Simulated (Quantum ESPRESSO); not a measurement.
**BAs: band edges against volume**

How do the gap and the masses of BAs follow its volume? The cell was relaxed beforehand at this level; its volume lies 2.0 % over that of the starting entry.

Calculated with Quantum ESPRESSO 7.5; DFT PBE, scalar-relativistic, plane waves, PseudoDojo norm-conserving pseudopotentials, table sr-pbe-0.4.1-standard.

**1. Set-up**

It takes space group F-43m (No. 216, cubic). Conventional cell: a = 4.809 Å, b = 4.809 Å, c = 4.809 Å, α = 90.00°, β = 90.00°, γ = 90.00°. B has 4 As at 2.08 Å nearest. As has 4 B at 2.08 Å nearest. Farther neighbours are not listed.

**2. Ground state**

The ground state of the cell from which the strained cells are made.

File scf.in:

```
&control
   calculation = 'scf'
   prefix = 'x'
   outdir = './tmp'
   pseudo_dir = './pseudo'
   tprnfor = .true.
   tstress = .true.
/
&system
   ibrav = 0
   nat = 2
   ntyp = 2
   ecutwfc = 84.0
   occupations = 'fixed'
   nbnd = 11
/
&electrons
   conv_thr = 1.0d-12
   mixing_beta = 0.7
   electron_maxstep = 100
/
ATOMIC_SPECIES
 B      10.8100  B.upf
 As     74.9216  As.upf
CELL_PARAMETERS angstrom
     0.000000000    2.404386757    2.404386757
     2.404386757    0.000000000    2.404386757
     2.404386757    2.404386757    0.000000000
ATOMIC_POSITIONS crystal
 B      0.000000000   0.000000000   0.000000000
 As     0.750000000   0.750000000   0.750000000
K_POINTS automatic
 8 8 8 0 0 0
```

Started as:

```bash
$ OMP_NUM_THREADS=1 mpirun -n 4 pw.x -nk 4 -in scf.in > scf.out
```

The program printed:

```text
Program PWSCF v.7.5

     This program is part of the open-source Quantum ESPRESSO suite
     for quantum simulation of materials; please cite
         "P. Giannozzi et al., J. Phys.:Condens. Matter 21 395502 (2009);
         "P. Giannozzi et al., J. Phys.:Condens. Matter 29 465901 (2017);
         "P. Giannozzi et al., J. Chem. Phys. 152 154105 (2020);
     in publications or presentations arising from this work. More details at

     Message from routine setup:
[...]
Total force =     0.000000     Total SCF correction =     0.000000

     Computing stress (Cartesian axis) and pressure

          total   stress  (Ry/bohr**3)                   (kbar)     P=        0.20
   0.00000134  -0.00000000   0.00000000            0.20       -0.00        0.00
  -0.00000000   0.00000134   0.00000000           -0.00        0.20        0.00
   0.00000000   0.00000000   0.00000134            0.00        0.00        0.20

     Writing all to output data dir ./tmp/x.save/ :
     XML data file, charge density, pseudopotentials, collected wavefunctions

   JOB DONE.
[key lines of the parts left out:]
!    total energy              =    -218.01914721 Ry
convergence has been achieved in  11 iterations
```

It took 5 s on 4 MPI ranks of AMD EPYC 7B13 (Zen 3), shared host; peak memory 0.08 GiB; 19 s of CPU time.

Numbers from this step:

* free energy: -2966.3016 eV
* energy per atom: -1483.1508 eV
* volume per atom: 13.90 Å³
* pressure: 0.02 GPa
* gap on the ground-state mesh: 1.227 eV

At this level the gap is 1.23 eV on the k-mesh of the self-consistent run, which can miss the band edges.

**3. Cell, V/V0 = 1**

The unstrained member of the series.

scf.in: that of step 2 with these lines changed.

```diff
@@ -13,7 +13,8 @@
    ecutwfc = 84.0
-   occupations = 'fixed'
-   nbnd = 11
+   occupations = 'smearing'
+   smearing = 'gaussian'
+   degauss = 0.001
 /
 &electrons
-   conv_thr = 1.0d-12
+   conv_thr = 1.0d-10
    mixing_beta = 0.7
```

The program printed:

```text
[banner, memory and clock lines left out]
Program PWSCF v.7.5

     Message from routine setup:
     using ibrav=0 with symmetry is DISCOURAGED, use correct ibrav instead

     G-vector sticks info

     bravais-lattice index     =            0
     lattice parameter (alat)  =       6.4257  a.u.
     unit-cell volume          =     187.6029 (a.u.)^3
     number of atoms/cell      =            2
     number of atomic types    =            2
[...]
Total force =     0.000000     Total SCF correction =     0.000000

     Computing stress (Cartesian axis) and pressure

          total   stress  (Ry/bohr**3)                   (kbar)     P=        0.20
   0.00000139   0.00000000  -0.00000000            0.20        0.00       -0.00
   0.00000000   0.00000139   0.00000000            0.00        0.20        0.00
   0.00000000   0.00000000   0.00000139            0.00        0.00        0.20

     XML data file, charge density, pseudopotentials, collected wavefunctions
[key lines of the parts left out:]
!    total energy              =    -218.01914721 Ry
the Fermi energy is    12.0004 ev
convergence has been achieved in   8 iterations
```

Wall time 4.5 s (4 MPI ranks); peak memory 0.08 GiB; 17 s of CPU time.

The pressure is 0.02 GPa.

The run ends at a pressure of 0.02 GPa.

**4. Band edges, V/V0 = 1**

Central differences along 13 directions give the curvature at each extremum. Two step lengths are used, which the caption names.

File bands.in:

```
&control
  verbosity = 'high'
   calculation = 'bands'
   prefix = 'x'
   outdir = './tmp'
   pseudo_dir = './pseudo'
/
&system
  nbnd = 17
   ibrav = 0
   nat = 2
   ntyp = 2
   ecutwfc = 84.0
   occupations = 'smearing'
   smearing = 'gaussian'
   degauss = 0.001
/
&electrons
  diago_full_acc = .true.
  diago_thr_init = 1.0d-9
   conv_thr = 1.0d-10
   mixing_beta = 0.7
   electron_maxstep = 100
/
ATOMIC_SPECIES
 B      10.8100  B.upf
 As     74.9216  As.upf
CELL_PARAMETERS angstrom
     0.000000000    2.404386757    2.404386757
     2.404386757    0.000000000    2.404386757
     2.404386757    2.404386757    0.000000000
ATOMIC_POSITIONS crystal
 B      0.000000000   0.000000000   0.000000000
 As     0.750000000   0.750000000   0.750000000
K_POINTS crystal
 106
   0.000000000  0.397839150  0.397839150 1
   0.000000000  0.413145952  0.413145952 1
   0.015306801  0.397839150  0.413145952 1
   0.015306801  0.413145952  0.397839150 1
   0.010823543  0.408662694  0.419486237 1
  -0.010823543  0.408662694  0.397839150 1
   0.010823543  0.419486237  0.408662694 1
  -0.010823543  0.397839150  0.408662694 1
      [... 98 more points cut here ...]
```

Started as:

```bash
$ OMP_NUM_THREADS=1 mpirun -n 4 pw.x -nk 4 -in bands.in > bands.out
```

The program printed:

```text
[banner, memory and clock lines left out]
Program PWSCF v.7.5

     Atomic positions and unit cell read from directory:
     ./tmp/x.save/

     Message from routine setup:
     using ibrav=0 with symmetry is DISCOURAGED, use correct ibrav instead

     G-vector sticks info

     bravais-lattice index     =            0
     lattice parameter (alat)  =       6.4257  a.u.
     unit-cell volume          =     187.6029 (a.u.)^3
     number of atoms/cell      =            2
     number of atomic types    =            2
     number of electrons       =        18.00
[...]
k = 0.5843 0.0000-0.0000 (  2446 PWs)   bands (ev):

   -24.8604 -24.8434 -24.8425 -24.8425 -24.8334  -0.8443   3.5468   7.2012
[...]
29.7915

          k = 0.5626 0.0216-0.0000 (  2444 PWs)   bands (ev):

[...]
30.0419

          k = 0.5626-0.0000 0.0216 (  2444 PWs)   bands (ev):

[...]
30.0419

     [... levels at further points cut ...]
          k = 0.0094-0.0094-0.0094 (  2430 PWs)   bands (ev):

   -24.8560 -24.8560 -24.8560 -24.8385 -24.8385  -4.1906  10.9916  11.0181
    11.0181  14.2989  14.2989  14.3000  15.4771  20.5484  24.0589  24.0589
    25.4138

     XML data file, pseudopotentials, collected wavefunctions
```

Wall time 9.5 s (4 MPI ranks); peak memory 0.09 GiB; 37 s of CPU time.

Principal masses from central differences at 0.008 and 0.03 1/Å; none where several bands meet, where no mass tensor could be fitted or where the gap at the point is too small for a parabola; 0.04 and 0.08 1/Å away from Γ, extrapolated to zero step, since the plane-wave count jumps with k. Band extrema:

```csv
band,point,k1,k2,k3,valleys in the zone,degeneracy,E - E_VBM (eV),direct gap there (eV),m1 (m_e),m2 (m_e),m3 (m_e),DOS mass of one valley (m_e),conductivity mass (m_e),non-parabolicity (1/eV)
conduction,Γ-X 0.80,0,0.3978,0.3978,6,1,1.215,4.974,0.216,0.216,1.1,0.372,0.295,-
valence,Γ,0,0,0,1,3,0,3.267,-,-,-,-,-,-
```

The gap is 1.215 eV. Spin–orbit coupling, left out, would remix the top valence bands.

**5. Cell, V/V0 = 0.98**

The volume is imposed; shape and ions relax where symmetry leaves them free.

The cell differs from the one that the last finished run ended in (a 3.400 → 3.377 Å, b 3.400 → 3.377 Å, c 3.400 → 3.377 Å).

scf.in: that of step 3 with these lines changed.

```diff
@@ -26,5 +26,5 @@
 CELL_PARAMETERS angstrom
-     0.000000000    2.404386757    2.404386757
-     2.404386757    0.000000000    2.404386757
-     2.404386757    2.404386757    0.000000000
+     0.000000000    2.388249447    2.388249447
+     2.388249447    0.000000000    2.388249447
+     2.388249447    2.388249447    0.000000000
 ATOMIC_POSITIONS crystal
```

Started as:

```bash
$ OMP_NUM_THREADS=1 mpirun -n 4 pw.x -nk 4 -in scf.in > scf.out
```

The program printed:

```text
[banner, memory and clock lines left out]
Program PWSCF v.7.5

     Message from routine setup:
     using ibrav=0 with symmetry is DISCOURAGED, use correct ibrav instead

     G-vector sticks info

     bravais-lattice index     =            0
     lattice parameter (alat)  =       6.3825  a.u.
     unit-cell volume          =     183.8509 (a.u.)^3
     number of atoms/cell      =            2
     number of atomic types    =            2
[...]
Total force =     0.000000     Total SCF correction =     0.000000

     Computing stress (Cartesian axis) and pressure

          total   stress  (Ry/bohr**3)                   (kbar)     P=       27.89
   0.00018958   0.00000000   0.00000000           27.89        0.00        0.00
   0.00000000   0.00018958  -0.00000000            0.00       27.89       -0.00
   0.00000000  -0.00000000   0.00018958            0.00       -0.00       27.89

     XML data file, charge density, pseudopotentials, collected wavefunctions
[key lines of the parts left out:]
!    total energy              =    -218.01879236 Ry
the Fermi energy is    12.4695 ev
convergence has been achieved in   8 iterations
```

Wall time 4.5 s (4 MPI ranks); peak memory 0.16 GiB.

The pressure is 2.79 GPa.

The run ends at a pressure of 2.79 GPa.

**6. Band edges, V/V0 = 0.98**

File bands.in:

```
&control
  verbosity = 'high'
   calculation = 'bands'
   prefix = 'x'
   outdir = './tmp'
   pseudo_dir = './pseudo'
/
&system
  nbnd = 17
   ibrav = 0
   nat = 2
   ntyp = 2
   ecutwfc = 84.0
   occupations = 'smearing'
   smearing = 'gaussian'
   degauss = 0.001
/
&electrons
  diago_full_acc = .true.
  diago_thr_init = 1.0d-9
   conv_thr = 1.0d-10
   mixing_beta = 0.7
   electron_maxstep = 100
/
ATOMIC_SPECIES
 B      10.8100  B.upf
 As     74.9216  As.upf
CELL_PARAMETERS angstrom
     0.000000000    2.388249447    2.388249447
     2.388249447    0.000000000    2.388249447
     2.388249447    2.388249447    0.000000000
ATOMIC_POSITIONS crystal
 B      0.000000000   0.000000000   0.000000000
 As     0.750000000   0.750000000   0.750000000
K_POINTS crystal
 106
   0.000000000  0.398874171  0.398874171 1
   0.000000000  0.414078239  0.414078239 1
   0.015204068  0.398874171  0.414078239 1
   0.015204068  0.414078239  0.398874171 1
   0.010750900  0.409625071  0.420375971 1
  -0.010750900  0.409625071  0.398874171 1
   0.010750900  0.420375971  0.409625071 1
  -0.010750900  0.398874171  0.409625071 1
      [... 98 more points cut here ...]
```

Started as:

```bash
$ OMP_NUM_THREADS=1 mpirun -n 4 pw.x -nk 4 -in bands.in > bands.out
```

The program printed:

```text
[banner, memory and clock lines left out]
Program PWSCF v.7.5

     Atomic positions and unit cell read from directory:
     ./tmp/x.save/

     Message from routine setup:
     using ibrav=0 with symmetry is DISCOURAGED, use correct ibrav instead

     G-vector sticks info

     bravais-lattice index     =            0
     lattice parameter (alat)  =       6.3825  a.u.
     unit-cell volume          =     183.8509 (a.u.)^3
     number of atoms/cell      =            2
     number of atomic types    =            2
     number of electrons       =        18.00
[...]
k = 0.5856-0.0000 0.0000 (  2393 PWs)   bands (ev):

   -24.5680 -24.5494 -24.5486 -24.5486 -24.5384  -0.6145   3.7754   7.4412
[...]
30.3028

          k = 0.5641 0.0215-0.0000 (  2387 PWs)   bands (ev):

[...]
30.5559

          k = 0.5641-0.0000 0.0215 (  2387 PWs)   bands (ev):

[...]
30.5559

     [... levels at further points cut ...]
          k = 0.0093-0.0093-0.0093 (  2421 PWs)   bands (ev):

   -24.5632 -24.5632 -24.5632 -24.5439 -24.5439  -4.0490  11.3158  11.3420
    11.3420  14.6486  14.6486  14.6503  16.0557  20.9704  24.4699  24.4699
    25.8183

     XML data file, pseudopotentials, collected wavefunctions
```

The job ended after 9.6 s (4 MPI ranks; peak memory 0.16 GiB; 38 s of CPU time).

Principal masses from central differences at 0.008 and 0.03 1/Å; none where several bands meet, where no mass tensor could be fitted or where the gap at the point is too small for a parabola; 0.04 and 0.08 1/Å away from Γ, extrapolated to zero step, since the plane-wave count jumps with k. Band extrema:

```csv
band,point,k1,k2,k3,valleys in the zone,degeneracy,E - E_VBM (eV),direct gap there (eV),m1 (m_e),m2 (m_e),m3 (m_e),DOS mass of one valley (m_e),conductivity mass (m_e),non-parabolicity (1/eV)
conduction,Γ-X 0.80,0,0.3989,0.3989,6,1,1.195,5.038,0.215,0.215,1.1,0.37,0.294,-
valence,Γ,0,0,0,1,3,0,3.293,-,-,-,-,-,-
```

The gap is 1.195 eV, -20 meV against the first member of the series.

**7. Cell, V/V0 = 1.02**

The cell differs from the one that the last finished run ended in (a 3.377 → 3.423 Å, b 3.377 → 3.423 Å, c 3.377 → 3.423 Å).

scf.in: that of step 5 with these lines changed.

```diff
@@ -26,5 +26,5 @@
 CELL_PARAMETERS angstrom
-     0.000000000    2.388249447    2.388249447
-     2.388249447    0.000000000    2.388249447
-     2.388249447    2.388249447    0.000000000
+     0.000000000    2.420310312    2.420310312
+     2.420310312    0.000000000    2.420310312
+     2.420310312    2.420310312    0.000000000
 ATOMIC_POSITIONS crystal
```

Started as:

```bash
$ OMP_NUM_THREADS=1 mpirun -n 4 pw.x -nk 4 -in scf.in > scf.out
```

The program printed:

```text
[banner, memory and clock lines left out]
Program PWSCF v.7.5

     Message from routine setup:
     using ibrav=0 with symmetry is DISCOURAGED, use correct ibrav instead

     G-vector sticks info

     bravais-lattice index     =            0
     lattice parameter (alat)  =       6.4682  a.u.
     unit-cell volume          =     191.3550 (a.u.)^3
     number of atoms/cell      =            2
     number of atomic types    =            2
[...]
Total force =     0.000000     Total SCF correction =     0.000000

     Computing stress (Cartesian axis) and pressure

          total   stress  (Ry/bohr**3)                   (kbar)     P=      -24.78
  -0.00016848  -0.00000000  -0.00000000          -24.78       -0.00       -0.00
  -0.00000000  -0.00016848   0.00000000           -0.00      -24.78        0.00
  -0.00000000   0.00000000  -0.00016848           -0.00        0.00      -24.78

     XML data file, charge density, pseudopotentials, collected wavefunctions
[key lines of the parts left out:]
!    total energy              =    -218.01883069 Ry
the Fermi energy is    11.5476 ev
convergence has been achieved in   8 iterations
```

Elapsed: 4.5 s, on 4 MPI ranks; peak memory 0.17 GiB.

The pressure is -2.48 GPa.

The run ends at a pressure of -2.48 GPa.

**8. Band edges, V/V0 = 1.02**

File bands.in:

```
&control
  verbosity = 'high'
   calculation = 'bands'
   prefix = 'x'
   outdir = './tmp'
   pseudo_dir = './pseudo'
/
&system
  nbnd = 17
   ibrav = 0
   nat = 2
   ntyp = 2
   ecutwfc = 84.0
   occupations = 'smearing'
   smearing = 'gaussian'
   degauss = 0.001
/
&electrons
  diago_full_acc = .true.
  diago_thr_init = 1.0d-9
   conv_thr = 1.0d-10
   mixing_beta = 0.7
   electron_maxstep = 100
/
ATOMIC_SPECIES
 B      10.8100  B.upf
 As     74.9216  As.upf
CELL_PARAMETERS angstrom
     0.000000000    2.420310312    2.420310312
     2.420310312    0.000000000    2.420310312
     2.420310312    2.420310312    0.000000000
ATOMIC_POSITIONS crystal
 B      0.000000000   0.000000000   0.000000000
 As     0.750000000   0.750000000   0.750000000
K_POINTS crystal
 106
   0.000000000  0.397235603  0.397235603 1
   0.000000000  0.412643777  0.412643777 1
   0.015408174  0.397235603  0.412643777 1
   0.015408174  0.412643777  0.397235603 1
   0.010895224  0.408130827  0.419026052 1
  -0.010895224  0.408130827  0.397235603 1
   0.010895224  0.419026052  0.408130827 1
  -0.010895224  0.397235603  0.408130827 1
      [... 98 more points cut here ...]
```

Started as:

```bash
$ OMP_NUM_THREADS=1 mpirun -n 4 pw.x -nk 4 -in bands.in > bands.out
```

The program printed:

```text
[banner, memory and clock lines left out]
Program PWSCF v.7.5

     Atomic positions and unit cell read from directory:
     ./tmp/x.save/

     Message from routine setup:
     using ibrav=0 with symmetry is DISCOURAGED, use correct ibrav instead

     G-vector sticks info

     bravais-lattice index     =            0
     lattice parameter (alat)  =       6.4682  a.u.
     unit-cell volume          =     191.3550 (a.u.)^3
     number of atoms/cell      =            2
     number of atomic types    =            2
     number of electrons       =        18.00
[...]
k = 0.5836 0.0000-0.0000 (  2490 PWs)   bands (ev):

   -25.1429 -25.1275 -25.1265 -25.1265 -25.1183  -1.0607   3.3195   6.9688
[...]
29.2913

          k = 0.5618 0.0218-0.0000 (  2484 PWs)   bands (ev):

[...]
29.5388

          k = 0.5618-0.0000 0.0218 (  2484 PWs)   bands (ev):

[...]
29.5388

     [... levels at further points cut ...]
          k = 0.0094-0.0094-0.0094 (  2445 PWs)   bands (ev):

   -25.1389 -25.1388 -25.1388 -25.1230 -25.1230  -4.3269  10.6793  10.7063
    10.7063  13.9623  13.9623  13.9627  14.9192  20.1427  23.6628  23.6628
    25.0232

     XML data file, pseudopotentials, collected wavefunctions
```

The job ended after 10 s (4 MPI ranks; peak memory 0.17 GiB).

Principal masses from central differences at 0.008 and 0.03 1/Å; none where several bands meet, where no mass tensor could be fitted or where the gap at the point is too small for a parabola; 0.04 and 0.08 1/Å away from Γ, extrapolated to zero step, since the plane-wave count jumps with k. Band extrema:

```csv
band,point,k1,k2,k3,valleys in the zone,degeneracy,E - E_VBM (eV),direct gap there (eV),m1 (m_e),m2 (m_e),m3 (m_e),DOS mass of one valley (m_e),conductivity mass (m_e),non-parabolicity (1/eV)
conduction,Γ-X 0.79,0,0.3972,0.3972,6,1,1.234,4.913,0.217,0.217,1.1,0.373,0.297,-
valence,Γ,0,0,0,1,3,0,3.242,-,-,-,-,-,-
```

The gap is 1.234 eV, +19 meV against the first member of the series.

**9. Cell, V/V0 = 0.96**

The cell differs from the one that the last finished run ended in (a 3.423 → 3.354 Å, b 3.423 → 3.354 Å, c 3.423 → 3.354 Å).

scf.in: that of step 7 with these lines changed.

```diff
@@ -26,5 +26,5 @@
 CELL_PARAMETERS angstrom
-     0.000000000    2.420310312    2.420310312
-     2.420310312    0.000000000    2.420310312
-     2.420310312    2.420310312    0.000000000
+     0.000000000    2.371891061    2.371891061
+     2.371891061    0.000000000    2.371891061
+     2.371891061    2.371891061    0.000000000
 ATOMIC_POSITIONS crystal
```

Started as:

```bash
$ OMP_NUM_THREADS=1 mpirun -n 4 pw.x -nk 4 -in scf.in > scf.out
```

The program printed:

```text
[banner, memory and clock lines left out]
Program PWSCF v.7.5

     Message from routine setup:
     using ibrav=0 with symmetry is DISCOURAGED, use correct ibrav instead

     G-vector sticks info

     bravais-lattice index     =            0
     lattice parameter (alat)  =       6.3388  a.u.
     unit-cell volume          =     180.0988 (a.u.)^3
     number of atoms/cell      =            2
     number of atomic types    =            2
[...]
Total force =     0.000000     Total SCF correction =     0.000000

     Computing stress (Cartesian axis) and pressure

          total   stress  (Ry/bohr**3)                   (kbar)     P=       58.56
   0.00039809  -0.00000000  -0.00000000           58.56       -0.00       -0.00
  -0.00000000   0.00039809  -0.00000000           -0.00       58.56       -0.00
  -0.00000000  -0.00000000   0.00039809           -0.00       -0.00       58.56

     XML data file, charge density, pseudopotentials, collected wavefunctions
[key lines of the parts left out:]
!    total energy              =    -218.01769386 Ry
the Fermi energy is    12.2087 ev
convergence has been achieved in   8 iterations
```

It took 4.4 s on 4 MPI ranks; peak memory 0.18 GiB; 17 s of CPU time.

The pressure is 5.86 GPa.

The run ends at a pressure of 5.86 GPa.

(Continued in part 2 of 3.)

[Launcher and loader lines and one remark on files are left out of these logs.]

[Logs are printed without paths, hosts, clocks, repeated set-up lines and the standing remarks that a program may print on its own settings, such as how far it seeks lower states.]

[Hosts, paths, dates, database ids (printed as entryN), source tags and the programs' standing remarks are cut or masked in the printed files.]
